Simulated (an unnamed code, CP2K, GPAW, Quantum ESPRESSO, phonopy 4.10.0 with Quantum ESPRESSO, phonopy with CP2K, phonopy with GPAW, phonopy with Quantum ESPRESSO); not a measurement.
## AlN (Fm-3m): frozen phonons in the unit cell

Aim: the zone-centre modes of AlN (Fm-3m) from the forces on displaced atoms, in more than one program.

Main program and level: Quantum ESPRESSO 7.5; DFT LDA, scalar-relativistic, plane waves, PseudoDojo norm-conserving pseudopotentials (first level).

### 1. Starting point

It takes space group Fm-3m (No. 225, cubic). Conventional cell: a = 4.069 Å, b = 4.069 Å, c = 4.069 Å, α = 90.00°, β = 90.00°, γ = 90.00°. Al has 6 N at 2.03 Å nearest. N has 6 Al at 2.03 Å nearest. Farther neighbours and most contacts between anions are not listed.

### 2. A first look

A cheap run with smearing and empty bands tells whether the crystal has a gap, which sets the smearing width and the k meshes later on.

This step: DFT LDA, scalar-relativistic, plane waves, PAW; PAW set soft_1 (unnamed code).

The input, input.yaml:

```yaml
crystal:
  lattice:
    - [-2.034518, 0.0, 2.034518]
    - [0.0, 2.034518, 2.034518]
    - [-2.034518, 2.034518, 0.0]
  atoms:
    - { symbol: Al, position: [0.5, 0.5, 0.5] }
    - { symbol: "N", position: [0.0, 0.0, 0.0] }
kpoints:
  mp_grid: { grid: [8, 8, 8] }
hamiltonian:
  xc: lda
  pseudopotentials: { kind: paw, paw: { folder: soft_1 }, xc_functional: pbe }
scf:
  occupations: { method: gaussian, width: 0.1 }
output:
  forces: true
  stress: true
  eigenvalues: true
```

The run is started by

```
$ dft run input.yaml --threads 2 --pin off --max-ram 5120MiB --backend cpu --events-out ev --progress --plain --runs-dir out
```

Numbers of over 12 decimals in the logs are rounded to 6 here.

Log:

```text
Engine: dft, aarch64-unknown-linux-gnu
Pseudopotentials: kind: paw
Pseudopotential: Al, paw, valence charge 3, recommended cutoff 420 eV (normal), soft_1/Al.paw
Pseudopotential: N, paw, valence charge 5, recommended cutoff 420 eV (normal), soft_1/N.paw
Functional definition: SPW92
  exchange = slater_x
  correlation = pw_c
Crystal: 2 atoms, lattice volume = 16.843 Å³
Basis set: ecut = 420 eV, 331 PW (Γ)
Bands: 8, of which v1, the nominal top of the filled ones, is band 4 counted from 1 (3 counted from 0)
Symmetry: 48 space group operations
Space group: Fm-3m (ITA 225), of the structure as read, at distance tolerance 2.6e-5 Å
k-points: 29 of 512
Non-local potential: Al, projectors of the file, l = 0: 2, l = 1: 2, l = 2: 1
Non-local potential: N, projectors of the file, l = 0: 2, l = 1: 2, l = 2: 1
PAW form: soft (Blöchl's): semilocal exchange-correlation on the pseudo side does not see the compensation charge
[...]
E_ewald      = -333.671934
  E_core_change = 0.135761  (= ΣΔE_core)
  E_smearing   = -0.000000  (= −TS)
  E_closure    = 0.000000  (closes the sum)
  Σ components = -889.637091   (vs F -889.637091, Δ=0.00e0)
--- Forces (eV/Å), atoms counted from 1 ---
  atom   1  Al    -0.00000000     0.00000000    -0.00000000
  atom   2  N      0.00000000     0.00000000     0.00000000
  max |Σ_I F_I| component: 2.30e-31 eV/Å
--- Stress (GPa, compression-positive) ---
      -11.086817       0.000000       0.000000
        0.000000     -11.086817      -0.000000
        0.000000       0.000000     -11.086817
  P = ⅓ Tr σ = -11.0868 GPa (-110.868 kbar)
--- Band table (eV; the first three rows and the last of 29) ---
  k-point 0: bands = ["-6.5624", "10.6596", "10.6596", "10.6596", "16.1402", "22.5709", "22.5709", "22.5709"]
  k-point 1: bands = ["-6.2460", "9.1830", "10.4789", "10.4789", "16.9880", "21.4497", "22.9730", "22.9730"]
  k-point 2: bands = ["-5.3442", "6.3814", "10.0864", "10.0864", "17.3670", "21.5168", "22.6570", "22.6570"]
  k-point 28: bands = ["-2.1691", "5.0461", "5.0461", "6.7655", "18.4001", "21.1609", "21.1609", "22.5363"]
[key lines of the parts left out:]
SCF converged after 6 iterations
Free energy (F): -889.637091 eV
Fermi energy:    12.804245 eV
```

Wall time 0.86 s (2 threads of Arm Neoverse V1, shared host); peak memory 0.23 GiB; 1.1 s of CPU time.

Worked out from the results:

```yaml
pressure: -11.09 GPa
gap_on_the_k_mesh: 4.289 eV
volume_per_atom: 8.421 Å³
```

A gap of 4.3 eV opens on this mesh, so the crystal is taken as an insulator; the start stands at -11 GPa.

### 3. Relaxing the cell, Quantum ESPRESSO LDA

A level has its own equilibrium cell, which is sought here; levels that aren't relaxed below take the first one's cell. Plane waves with PseudoDojo NC potentials: the basis doesn't move with the atoms and converges with the cutoff.

This step: DFT LDA, scalar-relativistic, plane waves, PseudoDojo norm-conserving pseudopotentials (Quantum ESPRESSO 7.5).

The input, relax.py:

```python
import os
import numpy as np
from ase.io import read, write
from ase.calculators.espresso import Espresso, EspressoProfile
from ase.constraints import FixSymmetry
from ase.optimize import BFGS
from ase.filters import FrechetCellFilter

def calculator(label):
    return Espresso(profile=EspressoProfile(command='mpirun -n 2 pw.x -nk 2', pseudo_dir=os.path.abspath('pseudo')), directory=label,
                    pseudopotentials={'Al': 'Al.upf', 'N': 'N.upf'}, kpts=(8, 8, 8),
                    input_data=dict(ecutwfc=88.0, ecutrho=352.0, occupations='smearing', smearing='gaussian', degauss=0.002, conv_thr=1e-10,
                                    mixing_beta=0.7, electron_maxstep=200, tprnfor=True, tstress=True))

atoms = read('POSCAR')
atoms.set_constraint(FixSymmetry(atoms, symprec=1e-3))
atoms.calc = calculator('relax')
opt = BFGS(FrechetCellFilter(atoms), trajectory='relax.traj')
if not opt.run(fmax=0.002, steps=80):
    raise RuntimeError('relaxation not converged')
print('cell', atoms.cell.cellpar().round(4), 'volume per atom', round(atoms.get_volume() / len(atoms), 4))
```

The input, POSCAR:

```
Al N 
 1.0000000000000000
    -2.0345179999999998    0.0000000000000000    2.0345179999999998
     0.0000000000000000    2.0345179999999998    2.0345179999999998
    -2.0345179999999998    2.0345179999999998    0.0000000000000000
 Al  N  
   1   1
Direct
  0.5000000000000000  0.5000000000000000  0.5000000000000000
 -0.0000000000000000  0.0000000000000000 -0.0000000000000000
```

The run is started by

```
$ python relax.py
```

Log:

```text
[clock times left out]
Step          Energy          fmax
BFGS:    0     -349.270641        0.640874
BFGS:    1     -349.285842        0.466320
BFGS:    2     -349.302247        0.023916
BFGS:    3     -349.302290        0.000832
cell [ 2.831  2.831  2.831 60.    60.    60.   ] volume per atom 8.0217
```

Step by step:

```csv
step,energy less that of the first step (eV),volume (Å³)
1,0.0000,16.84
2,-0.0152,16.61
3,-0.0316,16.01
4,-0.0316,16.04
```

```csv
"conventional cell, symmetrised",before,after,change
a (Å),4.069,4.004,-1.6 %
b (Å),4.069,4.004,-1.6 %
c (Å),4.069,4.004,-1.6 %
volume (Å³/atom),8.42,8.02,-4.7 %
```

Final coordinates:

```
Al N
1.0
    -2.00180    0.00000    2.00180
     0.00000    2.00180    2.00180
    -2.00180    2.00180    0.00000
Al N
1 1
Direct
  0.50000 0.50000 0.50000
  0.00000 0.00000 0.00000
```

Worked out from the results:

```
volume per atom : 8.022 Å³
```

The cutoff is raised for this step, since the stress converges more slowly than the forces and a low one would shrink the cell.

### 4. Forces on displaced atoms, Quantum ESPRESSO LDA (own cell)

At the zone centre all cells move alike, so single atoms of the unit cell are moved, by 0.02 Å along the few directions that symmetry leaves unlike.

The input, forces.py:

```python
import os
import numpy as np
from ase.io import read, write
from ase.calculators.espresso import Espresso, EspressoProfile
from glob import glob

def calculator(label):
    return Espresso(profile=EspressoProfile(command='mpirun -n 2 pw.x -nk 2', pseudo_dir=os.path.abspath('pseudo')), directory=label,
                    pseudopotentials={'Al': 'Al.upf', 'N': 'N.upf'}, kpts=(8, 8, 8),
                    input_data=dict(ecutwfc=72.0, ecutrho=288.0, occupations='smearing', smearing='gaussian', degauss=0.002, conv_thr=1e-10,
                                    mixing_beta=0.7, electron_maxstep=200, tprnfor=True, tstress=False))

forces = []
for name in sorted(glob('POSCAR-*')):
    atoms = read(name, format='vasp')
    atoms.calc = calculator(name.replace('POSCAR', 'disp'))
    forces.append(atoms.get_forces())
    print(name, 'energy', round(atoms.get_potential_energy(), 6), 'eV  largest force', round(float(abs(forces[-1]).max()), 5), 'eV/A', flush=True)
np.save('forces.npy', np.array(forces))
```

The input, POSCAR:

```
Al N 
 1.0000000000000000
    -2.0018036000000001    0.0000000000000000    2.0018036000000001
     0.0000000000000000    2.0018036000000001    2.0018036000000001
    -2.0018036000000001    2.0018036000000001    0.0000000000000000
 Al  N  
   1   1
Direct
  0.5000000000000000  0.5000000000000000  0.5000000000000000
 -0.0000000000000000  0.0000000000000000 -0.0000000000000000
```

The input, displace.py:

```python
import phonopy
from phonopy.interface.calculator import read_crystal_structure, write_supercells_with_displacements

cell, info = read_crystal_structure('POSCAR', interface_mode='vasp')
ph = phonopy.Phonopy(cell, supercell_matrix=[1, 1, 1], primitive_matrix='P')
ph.generate_displacements(distance=0.02)
write_supercells_with_displacements('vasp', ph.supercell, ph.supercells_with_displacements)
ph.save('phonopy_disp.yaml')
print(len(ph.supercells_with_displacements), 'displaced supercells of', len(ph.supercell), 'atoms')
```

The run is started by

```
$ python displace.py
$ python forces.py
```

Log:

```text
POSCAR-001 energy -349.295704 eV  largest force 0.11243 eV/A
POSCAR-002 energy -349.295704 eV  largest force 0.11243 eV/A
```

The largest force component is 0.11 eV/Å.

### 5. Force constants by phonopy, Quantum ESPRESSO LDA (own cell)

Forces over shifts give the constants, symmetry fills in the rest, and the drift of the forces is removed so that the acoustic modes vanish at Γ.

The input, phonons.py:

```python
import numpy as np
import phonopy

ph = phonopy.load('phonopy_disp.yaml', produce_fc=False, is_nac=False)
f = np.load('forces.npy')
ph.forces = f - f.mean(axis=1, keepdims=True)
ph.produce_force_constants()
ph.symmetrize_force_constants()
ph.run_qpoints([[0, 0, 0]])
print('THz', np.round(ph.qpoints.frequencies[0], 3))
ph.set_irreps([0, 0, 0], degeneracy_tolerance=0.05)
ph.show_irreps()
```

The run is started by

```
$ python phonons.py
```

Log:

```text
THz [-0.    -0.     0.    14.517 14.517 14.517]

-------------------------------
  Irreducible representations
-------------------------------
q-point: [0. 0. 0.]
Point group: m-3m
Point group at q-point: m-3m

Original rotation matrices:

     1         2         3         4         5         6
 --------  --------  --------  --------  --------  --------
  1  0  0  -1  0  0   1  1  1  -1 -1 -1   0  1  0   0 -1  0
  0  1  0   0 -1  0   0  0 -1   0  0  1   1  0  0  -1  0  0
  0  0  1   0  0 -1  -1  0  0   1  0  0  -1 -1 -1   1  1  1

     7         8         9        10        11        12
 --------  --------  --------  --------  --------  --------
  0  0 -1   0  0  1   0  0  1   0  0 -1  -1  0  0   1  0  0
  1  1  1  -1 -1 -1  -1 -1 -1   1  1  1   0 -1  0   0  1  0
  0 -1  0   0  1  0   1  0  0  -1  0  0   1  1  1  -1 -1 -1

    13        14        15        16        17        18
 --------  --------  --------  --------  --------  --------
 -1 -1 -1   1  1  1   0 -1  0   0  1  0   0  0  1   0  0 -1
  0  0  1   0  0 -1  -1  0  0   1  0  0   0  1  0   0 -1  0
  0  1  0   0 -1  0   0  0 -1   0  0  1  -1 -1 -1   1  1  1

    19        20        21        22        23        24
 --------  --------  --------  --------  --------  --------
 -1  0  0   1  0  0  -1 -1 -1   1  1  1   0 -1  0   0  1  0
  0  0 -1   0  0  1   1  0  0  -1  0  0   1  1  1  -1 -1 -1
  0 -1  0   0  1  0   0  0  1   0  0 -1  -1  0  0   1  0  0

    25        26        27        28        29        30
 --------  --------  --------  --------  --------  --------
  1  0  0  -1  0  0   1  1  1  -1 -1 -1   0  1  0   0 -1  0
 -1 -1 -1   1  1  1   0 -1  0   0  1  0   0  0  1   0  0 -1
  0  1  0   0 -1  0   0  0 -1   0  0  1   1  0  0  -1  0  0

    31        32        33        34        35        36
 --------  --------  --------  --------  --------  --------
  0  0 -1   0  0  1  -1 -1 -1   1  1  1   0 -1  0   0  1  0
[...]
37        38        39        40        41        42
 --------  --------  --------  --------  --------  --------
[...]
43        44        45        46        47        48
 --------  --------  --------  --------  --------  --------
[...]
Transformation matrix:

-0.500  0.000 -0.500
 0.000  0.500  0.500
 0.500  0.500  0.000

Rotation matrices after transformation matrix:

     E         i        C4        S4       C4^2       sgh
 --------  --------  --------  --------  --------  --------
[...]
C4        S4       C4^2       sgh       C2        sgd
 --------  --------  --------  --------  --------  --------
[...]
C4^2       sgh       C2        sgd       C3        S6
 --------  --------  --------  --------  --------  --------
[...]
C2        sgd       C3        S6        C4        S4
 --------  --------  --------  --------  --------  --------
[...]
C3        S6        C2        sgd       C3        S6
 --------  --------  --------  --------  --------  --------
[...]
C4        S4        C3        S6        C4        S4
 --------  --------  --------  --------  --------  --------
[...]
0  1  0   0 -1  0   0  0  1   0  0 -1   0  0  1   0  0 -1
  1  0  0  -1  0  0   1  0  0  -1  0  0   0 -1  0   0  1  0

    C3        S6        C2        sgd       C3        S6
 --------  --------  --------  --------  --------  --------
  0 -1  0   0  1  0  -1  0  0   1  0  0   0 -1  0   0  1  0
  0  0  1   0  0 -1   0  0  1   0  0 -1   0  0 -1   0  0  1
 -1  0  0   1  0  0   0  1  0   0 -1  0   1  0  0  -1  0  0

    C2        sgd       C3        S6        C4        S4
 --------  --------  --------  --------  --------  --------
 -1  0  0   1  0  0   0  1  0   0 -1  0   1  0  0  -1  0  0
  0  0 -1   0  0  1   0  0 -1   0  0  1   0  0 -1   0  0  1
  0 -1  0   0  1  0  -1  0  0   1  0  0   0  1  0   0 -1  0

Character table:

  1 (  -0.000): T1u
    ( 3,   0.0) ( 3, 180.0) ( 1,   0.0) ( 1, 180.0) ( 1, 180.0) ( 1,   0.0)
    ( 1,   0.0) ( 1, 180.0) ( 1, 180.0) ( 1,   0.0) ( 1, 180.0) ( 1,   0.0)
    ( 1, 180.0) ( 1,   0.0) ( 1, 180.0) ( 1,   0.0) ( 0,   0.0) ( 0,   0.0)
    ( 1, 180.0) ( 1,   0.0) ( 0,   0.0) ( 0,   0.0) ( 1,   0.0) ( 1, 180.0)
    ( 0,   0.0) ( 0,   0.0) ( 1, 180.0) ( 1,   0.0) ( 0,   0.0) ( 0,   0.0)
    ( 1,   0.0) ( 1, 180.0) ( 0,   0.0) ( 0,   0.0) ( 1,   0.0) ( 1, 180.0)
    ( 0,   0.0) ( 0,   0.0) ( 1, 180.0) ( 1,   0.0) ( 0,   0.0) ( 0,   0.0)
    ( 1, 180.0) ( 1,   0.0) ( 0,   0.0) ( 0,   0.0) ( 1,   0.0) ( 1, 180.0)

  4 (  14.517): T1u
    ( 3,   0.0) ( 3, 180.0) ( 1,   0.0) ( 1, 180.0) ( 1, 180.0) ( 1,   0.0)
    ( 1,   0.0) ( 1, 180.0) ( 1, 180.0) ( 1,   0.0) ( 1, 180.0) ( 1,   0.0)
    ( 1, 180.0) ( 1,   0.0) ( 1, 180.0) ( 1,   0.0) ( 0,   0.0) ( 0,   0.0)
    ( 1, 180.0) ( 1,   0.0) ( 0,   0.0) ( 0,   0.0) ( 1,   0.0) ( 1, 180.0)
    ( 0,   0.0) ( 0,   0.0) ( 1, 180.0) ( 1,   0.0) ( 0,   0.0) ( 0,   0.0)
    ( 1,   0.0) ( 1, 180.0) ( 0,   0.0) ( 0,   0.0) ( 1,   0.0) ( 1, 180.0)
    ( 0,   0.0) ( 0,   0.0) ( 1, 180.0) ( 1,   0.0) ( 0,   0.0) ( 0,   0.0)
    ( 1, 180.0) ( 1,   0.0) ( 0,   0.0) ( 0,   0.0) ( 1,   0.0) ( 1, 180.0)
```

Worked out from the results:

- highest optical zone-centre mode (no LO-TO term): 484.2 cm⁻¹
- lowest optical zone-centre mode: 484.2 cm⁻¹

No LO-TO term; unit eigenvectors of the mass-weighted matrix. Modes at Γ, with each element's share of the kinetic energy:

```csv
mode,frequency (cm⁻¹),symmetry,Al %,N %
1,0.0,T1u,66,34
2,0.0,T1u,66,34
3,0.0,T1u,66,34
4,484.2,T1u,34,66
5,484.2,T1u,34,66
6,484.2,T1u,34,66
```

Displacements in mode 5 (484.2 cm⁻¹), the largest set to 1:
```
Al1  0.00 -0.52 -0.14
N2   0.00  1.00  0.28
```

The lowest optical mode at Γ lies at 484 cm⁻¹.

### 6. The level's own cell, GPAW LDA

A level has its own equilibrium cell, which is sought here; levels that aren't relaxed below take the first one's cell. Plane waves don't move with the atoms and converge with the cutoff; the PAW setups add fixed atomic parts.

This step: DFT LDA, scalar-relativistic, plane waves, GPAW PAW setups (GPAW 26.7.0).

The input, relax.py:

```python
import os
import numpy as np
from ase.io import read, write
from gpaw import GPAW, PW, FermiDirac
from ase.constraints import FixSymmetry
from ase.optimize import BFGS
from ase.filters import FrechetCellFilter

def calculator(label):
    return GPAW(mode=PW(850), xc='LDA', kpts={'size': (8, 8, 8), 'gamma': True}, occupations=FermiDirac(0.01),
                convergence={'forces': 1e-4, 'density': 1e-7}, maxiter=200, txt=label + '.txt')

atoms = read('POSCAR')
atoms.set_constraint(FixSymmetry(atoms, symprec=1e-3))
atoms.calc = calculator('relax')
opt = BFGS(FrechetCellFilter(atoms), trajectory='relax.traj')
if not opt.run(fmax=0.002, steps=80):
    raise RuntimeError('relaxation not converged')
print('cell', atoms.cell.cellpar().round(4), 'volume per atom', round(atoms.get_volume() / len(atoms), 4))
```

POSCAR is that of step 4.

The run is started by

```
$ mpirun -n 2 gpaw python relax.py
```

Log:

```text
[clock times left out]
Step          Energy          fmax
BFGS:    0      -16.236668        0.163690
BFGS:    1      -16.237714        0.112640
BFGS:    2      -16.238940        0.001946
cell [ 2.8416  2.8416  2.8416 60.     60.     60.    ] volume per atom 8.1124
cell [ 2.8416  2.8416  2.8416 60.     60.     60.    ] volume per atom 8.1124
```

Relaxation path:

```csv
step,energy less that of the first step (eV),volume (Å³)
1,0.0000,16.04
2,-0.0010,16.10
3,-0.0023,16.22
```

```csv
"conventional cell, symmetrised",before,after,change
a (Å),4.004,4.019,+0.4 %
b (Å),4.004,4.019,+0.4 %
c (Å),4.004,4.019,+0.4 %
volume (Å³/atom),8.02,8.11,+1.1 %
```

The relaxed structure:

```
CELL_PARAMETERS angstrom
-2.00932 0.00000 2.00932
0.00000 2.00932 2.00932
-2.00932 2.00932 0.00000
ATOMIC_POSITIONS crystal
Al 0.50000 0.50000 0.50000
N 0.00000 0.00000 0.00000
```

Numbers from this step:

```yaml
volume_per_atom: 8.112 Å³
```

Its volume is 1.1 % above that of the first level. The cutoff is raised for this step, since the stress converges more slowly than the forces and a low one would shrink the cell.

### 7. Displaced cells, GPAW LDA (own cell)

The input, forces.py:

```python
import os
import numpy as np
from ase.io import read, write
from gpaw import GPAW, PW, FermiDirac
from glob import glob
from ase.parallel import parprint, world

def calculator(label):
    return GPAW(mode=PW(650), xc='LDA', kpts={'size': (8, 8, 8), 'gamma': True}, occupations=FermiDirac(0.01),
                convergence={'forces': 1e-4, 'density': 1e-7}, maxiter=200, txt=label + '.txt')

forces = []
for name in sorted(glob('POSCAR-*')):
    atoms = read(name, format='vasp')
    atoms.calc = calculator(name.replace('POSCAR', 'disp'))
    forces.append(atoms.get_forces())
    parprint(name, 'energy', round(atoms.get_potential_energy(), 6), 'eV  largest force', round(float(abs(forces[-1]).max()), 5), 'eV/A', flush=True)
if world.rank == 0:
    np.save('forces.npy', np.array(forces))
```

The input, POSCAR:

```
Al N 
 1.0000000000000000
    -2.0093224999999992    0.0000000000000000    2.0093224999999997
     0.0000000000000000    2.0093225000000006    2.0093224999999997
    -2.0093224999999992    2.0093225000000006    0.0000000000000000
 Al  N  
   1   1
Direct
  0.5000000000000000  0.5000000000000000  0.5000000000000000
  0.0000000000000000  0.0000000000000000 -0.0000000000000000
```

displace.py is that of step 4.

The run is started by

```
$ python displace.py
$ mpirun -n 2 gpaw python forces.py
```

Log:

```text
POSCAR-001 energy -16.14253 eV  largest force 0.11012 eV/A
POSCAR-002 energy -16.14253 eV  largest force 0.11013 eV/A
```

Worked out from the results:

```
net force left over, by displaced cell : 0, 1.00e-5 eV/Å
```

The largest force component is 0.11 eV/Å. The forces are taken at 650 eV, well under the cutoff of the relaxation, so they carry a larger basis error.

(Continued in part 2 of 2.)

[Host names and launcher messages were left out of these logs when they were recorded.]

[Logs are printed without paths, hosts, clocks, repeated set-up lines and the standing remarks that a program may print on its own settings, such as how far it seeks lower states.]

[Hosts, paths, dates, database ids (printed as entryN), source tags and the programs' standing remarks are cut or masked in the printed files.]
